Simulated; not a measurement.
**Effective band structure of Pt3Ag**

Aim: the bands of Pt3Ag unfolded onto the small cell's zone, to see what the superstructure does to them. Spin–orbit coupling is left out of the bands unless a step names it.

Program: an electronic-structure code. Level of theory: DFT, r2SCAN, plane-wave PAW, default files, scalar-relativistic, in the first sound run; inputs show where later runs differ. Results are calculated unless marked as measured.

The database entry behind the starting cell is an old determination (1943), so it need not match the best structure at ambient conditions.

## 1. Set-up

The structure is cubic, space group Pm-3m (No. 221). Conventional cell: a = 3.900 Å, b = 3.900 Å, c = 3.900 Å, α = 90.00°, β = 90.00°, γ = 90.00°. Nearest to Pt lie 8 Pt at 2.76 Å and 4 Ag at 2.76 Å. Nearest to Ag lie 12 Pt at 2.76 Å. Farther neighbours are not listed.

## 2. Effective bands

The supercell folds the bands of 4 small cells together. Projecting each state on the small cell's wave vectors undoes that and gives the initial-state part of what angle-resolved photoemission maps, without matrix elements.

Input file input.yaml:

```yaml
crystal:
  lattice:
    - [3.9, 0.0, 0.0]
    - [0.0, 3.9, 0.0]
    - [0.0, 0.0, 3.9]
  atoms:
    - { symbol: Pt, position: [0.5, 0.5, 0.0] }
    - { symbol: Pt, position: [0.5, 0.0, 0.5] }
    - { symbol: Pt, position: [0.0, 0.5, 0.5] }
    - { symbol: Ag, position: [0.0, 0.0, 0.0] }
kpoints:
  mp_grid: { grid: [10, 10, 10] }
  band_path:
    path:
      - [[0.0, 0.0, 0.0], [0.0, 0.5, 0.0], [0.5, 0.5, 0.0], [0.0, 0.0, 0.0], [0.5, 0.5, 0.5], [0.0, 0.5, 0.0]]
      - [[0.5, 0.5, 0.5], [0.5, 0.5, 0.0]]
    npoints: 8
scf:
  occupations: { method: fermi_dirac, width: 0.05 }
  n_extra_bands: 10
hamiltonian:
  xc: r2scan
  pseudopotentials: { kind: paw }
output:
  forces: true
  stress: true
  dos:
    projected: true
    de: 0.05
    e_range: [-30, 12]
    nscf_kmesh: { grid: [12, 12, 12] }
  fatbands: true
  eigenstates:
    kpoints:
      - [0.0, 0.0, 0.0]
      - [0.0, 0.08333333, 0.0]
      - [0.0, 0.16666667, 0.0]
      - [0.0, 0.25, 0.0]
      - [0.0, 0.33333333, 0.0]
      - [0.0, 0.41666667, 0.0]
      # [... 44 more points ...]
      - [0.16666667, 0.0, 0.0]
      - [0.08333333, 0.0, 0.0]
    e_range: [-9.0, 4.0]
    unfold: { supercell_matrix: [[-1, 1, 1], [1, -1, 1], [1, 1, -1]] }
  write_density: true
  write_potential: true
  elf: true
  volumetric_format: npy
```

On the command line:

```bash
dft run input.yaml --threads 4 --pin off --max-ram 8192MiB --backend cpu --events-out ev --progress --plain --runs-dir out
```

Numbers of over 12 decimals in the logs are rounded to 6 here.

The log of the run:

```text
scf.n_extra_bands = 10 over 37 filled bands (N_el = 73.0): the run solves 47 bands
Engine: dft, x86_64-unknown-linux-gnu
Pseudopotentials: kind: paw
Pseudopotential: Pt, paw, valence charge 18, recommended cutoff 500 eV (meta_gga), Pt.paw
Pseudopotential: Ag, paw, valence charge 19, recommended cutoff 500 eV (meta_gga), Ag.paw
Functional definition: r2SCAN
  parameter k0 = 0.174
  parameter k1 = 0.065
  parameter a1 = 4.9479
  exchange = r2scan_x(k0 = k0, k1 = k1, a1 = a1)
  correlation = r2scan_c
Crystal: 4 atoms, lattice volume = 59.319 Å³
Basis set: ecut = 500 eV, 1503 PW (Γ), exchange–correlation on 120×120×120 points (64 copies of the dense FFT grid, shifted against one another)
Bands: 47, of which v1, the nominal top of the filled ones, is band 37 counted from 1 (36 counted from 0)
Symmetry: 48 space group operations
Space group: Pm-3m (ITA 221), of the structure as read, at distance tolerance 3.9e-5 Å
k-points: 56 of 1000
Non-local potential: Pt, projectors of the file, l = 0: 3, l = 1: 2, l = 2: 2, l = 3: 1
Non-local potential: Ag, projectors of the file, l = 0: 3, l = 1: 2, l = 2: 2, l = 3: 1
PAW form: soft (Blöchl's): semilocal exchange-correlation on the pseudo side does not see the compensation charge
PAW frozen core: Pt, regenerated for the run's functional (the file was generated under x = pbe(κ = 0.804, μ = 0.219515), c = pbe(β = 0.066725))
PAW frozen core: Ag, regenerated for the run's functional (the file was generated under x = pbe(κ = 0.804, μ = 0.219515), c = pbe(β = 0.066725))
PAW one-centre angular grid: Pt, 590 points (default); XC on 160 Gauss nodes
PAW one-centre angular grid: Ag, 590 points (default); XC on 160 Gauss nodes
Initial density: superposition of atomic densities (neutral atoms: chi_scale 0, normalization atom), corrected by the library's trained network
Initial wavefunctions: pseudopotential atomic-orbital guess
Functional: x = r2scan, c = r2scan; τ floored in thin density (d = 2e-4 eV/Å³)
SCF iter   1: F=—  HF=-45214.157885 eV  |F-HF|=—  |Δ(HF+E_count)|=         —  Δρ=1.56e-2  dr2=1.31e-1  dr2_τ=4.78e-2  ethr=1.77e-3  ⟨swp⟩=6.2  Hψ=9752  notcnv=0  defer=15
preconditioner: auto → Kerker (q_TF=auto, 2.824 Å⁻¹)  [metal: Δε(μ)=0.023 eV  Ē_g=12.567 eV  σ=0.050 eV  W_gap=0.12  n_scr=26 (ndim 8)  ℏωp=30.9 eV  f_vac=0.000  D(μ)=3.75/eV (n_scr^D=32)]
SCF iter   2: F=—  HF=-45214.163453 eV  |F-HF|=—  |Δ(HF+E_count)|=   5.57e-3  Δρ=7.15e-3  dr2=2.40e-2  dr2_τ=3.75e-3  ethr=1.80e-4  ⟨swp⟩=2.1  Hψ=4104  notcnv=0  defer=210
SCF iter   3: F=—  HF=-45214.164432 eV  |F-HF|=—  |Δ(HF+E_count)|=   9.79e-4  Δρ=2.10e-3  dr2=1.73e-3  dr2_τ=1.23e-4  ethr=3.28e-5  ⟨swp⟩=2.0  Hψ=3717  notcnv=0  defer=210
SCF iter   4: F=—  HF=-45214.165154 eV  |F-HF|=—  |Δ(HF+E_count)|=   7.22e-4  Δρ=5.18e-4  dr2=1.15e-4  dr2_τ=1.28e-5  ethr=2.37e-6  ⟨swp⟩=2.0  Hψ=3339  notcnv=0  defer=210
SCF iter   5: F=—  HF=-45214.165234 eV  |F-HF|=—  |Δ(HF+E_count)|=   8.04e-5  Δρ=2.15e-4  dr2=3.00e-5  dr2_τ=1.55e-6  ethr=1.58e-7  ⟨swp⟩=2.0  Hψ=4192  notcnv=0  defer=210
SCF iter   6: F=—  HF=-45214.165244 eV  |F-HF|=—  |Δ(HF+E_count)|=   9.58e-6  Δρ=7.97e-5  dr2=2.28e-6  dr2_τ=3.18e-7  ethr=4.12e-8  ⟨swp⟩=2.0  Hψ=3564  notcnv=0  defer=210
SCF iter   7: F=—  HF=-45214.165244 eV  |F-HF|=—  |Δ(HF+E_count)|=   4.85e-7  Δρ=1.94e-5  dr2=2.14e-7  dr2_τ=1.09e-8  ethr=3.13e-9  ⟨swp⟩=2.0  Hψ=4173  notcnv=0  defer=210
SCF iter   8: F=-45214.165244 eV  HF=-45214.165244 eV  |F-HF|=6.74e-9  |Δ(HF+E_count)|=   1.08e-7  Δρ=5.21e-6  dr2=1.53e-8  dr2_τ=7.23e-10  ethr=1.37e-10  ⟨swp⟩=11.8  Hψ=16480  notcnv=0
SCF 1 converged in 8 iterations: F = -45214.165244 eV  dr2 = 1.53e-8
  greatest PAW one-centre occupation: 1.001 electrons in one spin orbital (limit 2), on the Ag atom at site 3 (counted from 0), in its partial waves of l = 1
NSCF: frozen V_eff on 50 k-points
NSCF: frozen V_eff on 84 k-points
[...]
SCF converged after 8 iterations
Free energy (F): -45214.165244 eV
Harris-Foulkes:  -45214.165244 eV  (|F-HF|=6.74e-9)
Internal energy: -45214.135566 eV  (E = F + TS)
E sigma→0 (E₀):  -45214.150405 eV
Entropy (-TS):   -0.029678 eV (-7.420 meV/atom)
Fermi energy:    22.647545 eV
--- Per-component energies (eV) ---
  E_band       = -609.327064
  E_kinetic    = 2449.457704
  E_local      = -6323.174482  (includes V_loc(G=0)·N_el)
  E_nonlocal   = 688.219266
  E_hartree    = 2546.683205
  E_xc         = -932.104605
  E_vxc        = -1280.048392  (∫ρ·V_xc dr)
  E_paw        = -32362.524516  (= ΣΔE_a)
  E_vpaw       = -1320.837667  (= ΣTr[D̂ρ^β])
  E_aug_tail   = 0.000563  (compensation charges beyond the density's cutoff)
  E_vtau       = 83.685912  (kinetic-family band-sum trace: ∫τ·v_τ [+ j·A + Jᵃ·Aᵃ] dr)
  E_ewald      = -11279.488907
  E_core_change = -1.203794  (= ΣΔE_core)
  E_smearing   = -0.029678  (= −TS)
  E_closure    = -0.000000  (closes the sum)
  Σ components = -45214.165244   (vs F -45214.165244, Δ=0.00e0)
--- Forces (eV/Å), atoms counted from 1 ---
  atom   1  Pt    -0.00000000    -0.00000000    -0.00000000
  atom   2  Pt     0.00000000    -0.00000000     0.00000000
  atom   3  Pt     0.00000000    -0.00000000     0.00000000
  atom   4  Ag    -0.00000000     0.00000000    -0.00000000
  max |Σ_I F_I| component: 6.42e-29 eV/Å
--- Stress (GPa, compression-positive) ---
       13.376207      -0.000000       0.000000
       -0.000000      13.376207       0.000000
        0.000000       0.000000      13.376207
  P = ⅓ Tr σ = 13.3762 GPa (133.762 kbar)
--- Band table (eV; the first three rows and the last of 56) ---
  k-point 0: bands = [... 33 lower, 22.8896, 23.4346, 23.4346, 23.4346, 24.8165, 24.8165, 24.8165, 31.8248, ... 6 higher]
  k-point 1: bands = [... 33 lower, 22.7682, 22.9100, 22.9100, 23.4350, 24.1325, 25.6065, 25.6065, 31.6890, ... 6 higher]
  k-point 2: bands = [... 33 lower, 22.2310, 22.2310, 22.4477, 22.6924, 23.4359, 26.9472, 26.9472, 31.3586, ... 6 higher]
  k-point 55: bands = [... 33 lower, 22.4752, 22.5270, 22.5270, 22.5270, 22.9402, 22.9402, 22.9402, 28.5050, ... 6 higher]
```

Elapsed: 4.1 s, on 4 threads of AMD EPYC 9R45, shared host; peak memory 0.66 GiB.

This step gave:

```yaml
free_energy: -45214.1652 eV
energy_at_zero_smearing: -45214.1504 eV
smearing_term_ts: 0.02968 eV
fermi_energy: 22.65 eV
symmetry_operations: 48
pressure: 13.38 GPa
zero_of_energy: Fermi level
share_of_occupied_states_in_no_projected_shell: 0.0123 of the occupied states in the window
dos_at_the_fermi_level: 2.913 states/eV/cell
```

A(k,E), total over k along the path and E. Zero: Fermi level.

Ten even steps from '0' (0.0 eV⁻¹) to '9' (3.3 eV⁻¹), each cell a mean:
```
000000000011000000000001000000
000000020001000000000000000001
000000200001000000000001000002
000000200000000000000000000000
000000000000000000000010000000
000002430000000000000010002223
000004222100100000000041110011
211147421100010121001720000124
011052233320022211215332221222
011340021222112000152210012120
123420002022121111100002112110
544510001002401555412001211100
013100001310054000121002300000
364100000131356734797432211100
951000000036312598421332134000
003100000023332000001123233000
000200001322210000000000353200
000230003232200000000000212510
000256464200110000000012000164
000102430000010000003332000014
001100000000010000021000000000
002000000000002000110000000000
```
Columns: k along the path (Å⁻¹) from 0 to 7.23 (not evenly spaced); rows upwards: E (eV) from -8.71 to 3.69.

The electronic bands at the labelled points (eV, zero at the Fermi level; # counts the bands kept):

```csv
point,#17,#18,#19,#20,#21,#22,#23,#24
Γ,-0.62,0.23,0.78,0.78,0.78,2.16,2.16,2.16
halfway,-0.80,-0.75,-0.75,-0.72,-0.39,0.78,5.01,5.01
X,-2.01,-2.01,-1.90,-0.83,-0.76,0.78,8.01,8.26
halfway,-2.14,-1.89,-1.23,-0.42,-0.37,-0.28,4.06,4.88
M,-2.56,-2.52,-1.62,-1.53,0.41,1.69,2.26,2.26
halfway,-1.10,-1.08,-1.03,-0.92,-0.11,1.64,2.48,6.65
Γ,-0.62,0.23,0.78,0.78,0.78,2.16,2.16,2.16
halfway,-1.60,-1.60,-0.75,-0.75,0.42,2.80,3.27,3.27
R,-0.72,-0.18,-0.13,-0.13,-0.13,0.28,0.28,0.28
halfway,-1.05,-0.97,-0.78,-0.77,-0.45,0.01,4.48,4.60
X,-2.01,-2.01,-1.90,-0.83,-0.76,0.78,8.01,8.26
jump to R,-0.72,-0.18,-0.13,-0.13,-0.13,0.28,0.28,0.28
halfway,-1.20,-1.20,-1.10,-0.45,0.39,1.22,1.89,1.89
M,-2.56,-2.52,-1.62,-1.53,0.41,1.69,2.26,2.26
```

Of the projections kept (Pt s, Pt d, Ag s, Ag d, not projected), the largest for each band there; the rest of the weight can lie on other orbitals:

```csv
point,#17,#18,#19,#20,#21,#22,#23,#24
Γ,Pt d 0.91,Pt d 1.00,Pt d 1.00,Pt d 1.00,Pt d 1.00,not projected 1.00,not projected 1.00,not projected 1.00
X,Pt d 0.99,Pt d 0.99,Pt d 0.94,Pt d 0.66,Pt d 1.00,Pt d 1.00,Pt s 0.92,not projected 0.99
M,Pt d 1.00,Pt d 1.00,Pt d 1.00,Pt d 1.00,Pt s 0.48,Ag s 0.52,Pt d 0.51,Pt d 0.51
Γ,Pt d 0.91,Pt d 1.00,Pt d 1.00,Pt d 1.00,Pt d 1.00,not projected 1.00,not projected 1.00,not projected 1.00
R,Pt d 0.82,not projected 1.00,not projected 1.00,not projected 1.00,not projected 1.00,Pt d 1.00,Pt d 1.00,Pt d 1.00
X,Pt d 0.99,Pt d 0.99,Pt d 0.94,Pt d 0.66,Pt d 1.00,Pt d 1.00,Pt s 0.92,not projected 0.99
```

Peaks of A(k,E) at the labelled points: for each region the eleven nearest the zero at most, each over 6 % of that point's highest, and the highest may be left out; weight and spread sum the levels within three half widths or 0.3 eV, so near peaks share levels. Peaks of the spectral function, the first 40 of 51 rows:

```csv
point,weight on,E (eV),A (1/eV),weight near the peak,rms spread of levels (eV)
Γ,total,-4.29,10.92,2.741,0
Γ,total,-2.61,5.834,1.46,0
Γ,total,-0.63,2.252,0.737,0.063
X,total,-7.31,3.008,0.989,0.082
X,total,-7.15,2.214,1.976,0.18
X,total,-6.91,4.131,1.318,0.098
X,total,-4.29,0.356,0.086,0
X,total,-2.61,0.733,0.18,0
X,total,-0.75,4.228,1.421,0.064
X,total,0.23,1.459,0.333,0
X,total,0.77,4.008,1,0
X,total,2.15,3.944,0.998,0
U,total,-6.57,3.332,0.83,0.015
U,total,-6.23,1.039,0.216,0.068
U,total,-5.79,3.71,0.915,0
U,total,-4.05,0.334,0.067,0
U,total,-3.73,0.309,0.072,0.087
U,total,-3.15,3.949,1.067,0.062
U,total,-1.71,2.092,0.532,0.055
U,total,-1.09,2.027,0.754,0.083
U,total,-0.93,1.545,0.754,0.083
U,total,-0.11,2.124,0.527,0
K,total,-6.57,3.332,0.83,0.015
K,total,-6.23,1.039,0.216,0.068
K,total,-5.79,3.71,0.915,0
K,total,-4.05,0.334,0.067,0
K,total,-3.73,0.309,0.072,0.087
K,total,-3.15,3.949,1.067,0.062
K,total,-1.71,2.092,0.532,0.055
K,total,-1.09,2.027,0.754,0.083
K,total,-0.93,1.545,0.754,0.083
K,total,-0.11,2.124,0.527,0
L,total,-7.57,2.988,0.75,0
L,total,-6.93,1.051,0.25,0
L,total,-4.87,2.087,0.5,0
L,total,-4.43,3.118,0.75,0
L,total,-3.89,3.061,0.75,0
L,total,-1.03,3.146,0.75,0
L,total,-0.73,2.279,1.25,0.147
L,total,-0.13,3.851,1,0.022
```

The DOS has structure finer than the step of the table below, so its rows give means over 1 eV, whole bins alone (the curve runs from -11.5 to 11.9 eV). Peaks (eV: height): total -6.6: 7.59, -4.0: 11.2, -3.2: 7.61, -0.9: 8.85; Pt 5d -4.0: 7.58, -3.6: 4.22, -3.2: 5.59, -0.9: 7.20; Ag 4d -6.6: 2.58, -4.9: 2.84, -4.0: 3.04, -3.2: 1.49; Pt 6s -7.4: 1.05, -6.7: 1.000, 2.7: 0.441, 6.0: 0.705; Ag 5s -6.7: 0.304, -5.1: 0.152, 1.0: 0.259, 6.5: 0.147.

* holds the states left over by the projection beside any projected weight of its own, shared among the starred shells. The DOS by E, zero at the Fermi level; means over each step; values in states/eV/cell:

```csv
E (eV),total,Pt 5d,Ag 4d,Pt 6s,Ag 5s,Pt 6p*,Ag 5p*
-10,0.0583,5.5e-4,2.4e-5,0.0445,0.0129,2.5e-4,7.2e-5
-9,0.293,0.00816,0.00157,0.221,0.0581,0.00267,8.1e-4
-8,0.701,0.0965,0.0360,0.472,0.0866,0.00769,0.00282
-7,3.84,1.71,1.13,0.842,0.140,0.0190,0.00582
-6,5.81,3.19,2.16,0.263,0.150,0.0344,0.0101
-5,5.64,2.95,2.38,0.128,0.110,0.0516,0.0153
-4,7.13,4.83,1.82,0.279,0.0921,0.0851,0.0285
-3,5.47,4.06,1.01,0.219,0.0387,0.108,0.0370
-2,4.38,3.71,0.394,0.158,0.0174,0.0753,0.0251
-1,6.31,5.32,0.769,0.129,0.0273,0.0525,0.0170
0,2.87,2.33,0.134,0.233,0.0671,0.0766,0.0250
1,1.27,0.647,0.0691,0.222,0.178,0.113,0.0370
2,0.637,0.195,0.0159,0.170,0.0582,0.148,0.0493
3,1.11,0.294,0.0144,0.388,0.0571,0.269,0.0897
4,0.939,0.149,0.0121,0.290,0.0775,0.308,0.103
5,0.797,0.0801,0.00759,0.240,0.0778,0.294,0.0980
6,1.01,0.0879,0.0101,0.437,0.102,0.281,0.0937
7,1.12,0.0659,0.00777,0.337,0.136,0.428,0.143
8,1.19,0.0440,0.00502,0.265,0.130,0.559,0.186
9,1.19,0.0329,0.00415,0.244,0.124,0.591,0.197
10,1.19,0.0221,0.00280,0.134,0.0753,0.713,0.238
11,1.52,0.0194,0.00216,0.0991,0.0599,1.00,0.334
```

Sums over each group's atoms; a table of it gives point samples, which can step over narrow peaks. DOS of the group against E, zero at the Fermi level; values in states/eV:

```csv
E (eV),Pt1: Pt 5d,Ag4: Ag 4d,Pt1: Pt 6s,Ag4: Ag 5s
-11,0,0,0,0
-10,1.7e-4,0,0.0165,0.00486
-9,0.00687,0.00118,0.221,0.0588
-8,0.0590,0.0178,0.426,0.0863
-7,1.24,0.834,0.637,0.0692
-6,3.49,2.15,0.232,0.157
-5,3.33,2.41,0.143,0.118
-4,6.52,2.62,0.323,0.111
-3,4.54,1.23,0.220,0.0347
-2,4.12,0.407,0.207,0.0177
-1,6.60,1.22,0.124,0.0352
0,2.38,0.130,0.250,0.0571
1,0.551,0.0960,0.289,0.241
2,0.137,0.0135,0.110,0.0557
3,0.295,0.0148,0.402,0.0580
4,0.149,0.0124,0.290,0.0783
5,0.0791,0.00752,0.237,0.0771
6,0.125,0.0150,0.633,0.102
7,0.0632,0.00742,0.315,0.135
8,0.0454,0.00497,0.278,0.141
9,0.0343,0.00440,0.274,0.129
10,0.0213,0.00269,0.118,0.0724
11,0.0232,0.00250,0.132,0.0842
```

This run's widths, added to any smearing of the DOS itself: Gaussian 0.45 eV, Lorentzian 0.05 eV plus 0.05 an eV of depth. Intensity against binding energy, zero at the Fermi level; values in % of the maximum within 13 eV:

```csv
binding energy (eV),21.2 eV,60 eV,1486.7 eV,5950 eV
-1,1.17,1.15,1.20,1.17
0,20.7,18.1,20.0,21.5
1,99.4,92.3,98.0,99.5
2,64.7,58.2,62.9,65.6
3,75.3,74.4,76.8,74.5
4,94.0,99.5,99.5,91.3
5,66.6,81.0,76.1,61.5
6,63.4,75.0,71.6,60.0
7,32.7,38.5,37.7,33.6
8,5.37,6.04,6.66,7.28
9,1.71,1.90,2.27,2.76
10,0.864,0.976,1.07,1.15
11,0.544,0.618,0.624,0.588
```

Maxima picked by a test of local sharpness, so broad peaks and shoulders can be missing; peaks within 0.45 eV of a curve's cut are left out. Valence peaks, by row:

```csv
photon energy (eV),binding energy (eV),height (% of the maximum within 13 eV),main shell,its share (%)
21.2,6.05,63.55,Pt 5d,74.61
21.2,4,94.45,Pt 5d,83
21.2,3.2,78.23,Pt 5d,87.68
21.2,1,100,Pt 5d,92.13
60,4.9,81.39,Ag 4d,50.49
60,4,100,Pt 5d,64.09
60,3.2,77.47,Pt 5d,72.38
60,1,92.89,Pt 5d,81.09
1487,6.05,71.71,Pt 5d,61.08
1487,4,100,Pt 5d,72.4
1487,3.2,79.95,Pt 5d,79.24
1487,1,98.58,Pt 5d,86.32
5950,6.1,60.43,Pt 5d,80.56
5950,3.95,91.75,Pt 5d,88.05
5950,3.2,77.53,Pt 5d,90.75
5950,1,100,Pt 5d,94.51
```

Shapes are the site's partial DOS without matrix elements, which overweights lines from ligand s bands. Table of intensity by emission energy less the core level's binding energy, zero at the Fermi level; read off at these points; values in % of the unpolarised maximum:

```csv
emission energy less the core level's binding energy (eV),Pt L-beta5,Ag L-beta2
-11.00,18.6,8.35
-10.50,21.3,10.0
-10.00,24.6,12.3
-9.50,28.5,15.4
-9.00,33.2,19.8
-8.50,38.8,26.2
-8.00,45.3,35.5
-7.50,52.5,48.2
-7.00,60.3,63.6
-6.50,68.1,78.8
-6.00,75.6,90.9
-5.50,82.5,98.1
-5.08,87.7,100.0
-5.00,88.6,99.9
-4.50,93.6,96.4
-4.00,97.3,88.7
-3.50,99.5,78.2
-3.08,100.0,68.9
-3.00,100.0,67.1
-2.50,98.8,56.9
-2.00,96.0,48.6
-1.50,91.3,42.6
-1.00,84.8,37.1
-0.50,76.6,30.3
0.00,67.4,23.2
0.50,58.1,17.4
1.00,49.5,13.3
```

Shapes are the site's partial DOS without matrix elements, which overweights lines from ligand s bands. Emission peaks, by row:

```csv
line,energy (eV),height (%)
Pt L-beta5,-3.1,100
Ag L-beta2,-5.1,100
```

Broadened DOS, unweighted empty DOS against E, zero at the Fermi level; read off at these points:

```csv
E (eV),"broadened DOS, unweighted empty DOS (states/eV/cell)"
-0.93,3.5e-5
-0.62,0.00659
-0.23,0.494
-0.03,1.49
0.07,2.03
0.28,2.55
0.38,2.45
0.68,1.71
1.07,1.20
1.38,0.845
1.68,0.607
2.08,0.600
2.38,0.850
2.67,1.08
2.88,1.13
3.08,1.12
3.38,1.06
3.67,0.998
3.98,0.952
4.38,0.868
4.67,0.818
4.97,0.798
5.38,0.766
5.67,0.801
5.97,1.06
6.38,1.16
6.67,1.08
6.97,1.09
7.28,1.17
7.67,1.19
7.97,1.20
8.28,1.19
8.68,1.20
8.97,1.21
9.28,1.18
9.68,1.18
9.97,1.18
10.28,1.19
10.57,1.25
10.97,1.63
11.28,1.63
```

Electrostatic potential energy in the ac plane at fractional y = 0.000, with atoms of Pt and Ag within 0.2 Å of it. With pseudopotentials it is smooth inside the atoms' cores, unlike the true potential.

Ten even steps from '0' (-54 eV) to '9' (26 eV), each cell a mean:
```
44679999999754
55689999999865
67899999999987
89999876789999
99998532368999
99986200037999
99985100026999
99986200037999
99997421258999
99998765689999
77899988899987
56789999999866
44679999999754
44579999998654
```
Columns run along a (3.9 Å; values clipped at the 3rd and 97th percentile), rows up along c (3.9 Å). Atoms in or near the plane, at fractional coordinates: Pt at (0.50, 0.50), Ag at (0.00, 0.00).

Valence density in the ac plane at fractional y = 0.000, with atoms of Pt and Ag within 0.2 Å of it. It is the smooth field of the valence electrons, not physical close to the nuclei.

Ten even steps from '_' (0 e/Å³) to '@' (19 e/Å³), each cell a mean:
```
%%++::__________________--**
==--..__________________..--
..__________________________
____________________________
__________..::::..__________
__________::======..________
________..--++++==::________
__________::==++==::________
__________..::--::..________
______________..____________
____________________________
::::____________________..::
##++::__________________--++
@@##::________________..==%%
```
Columns run along a (3.9 Å), rows up along c (3.9 Å). Atoms in or near the plane, at fractional coordinates: Pt at (0.50, 0.50), Ag at (0.00, 0.00).

(Part 1 of 2 ends here.)

[Logs are printed without paths, hosts, clocks, repeated set-up lines and the standing remarks that a program may print on its own settings, such as how far it seeks lower states.]

[Hosts, paths, dates, database ids (printed as entryN), source tags and the programs' standing remarks are cut or masked in the printed files.]

[Maps of the electrostatic potential energy from the program leave out the sawtooth potential of an applied field or a dipole correction, so their vacuum need not be flat; work functions include it.]
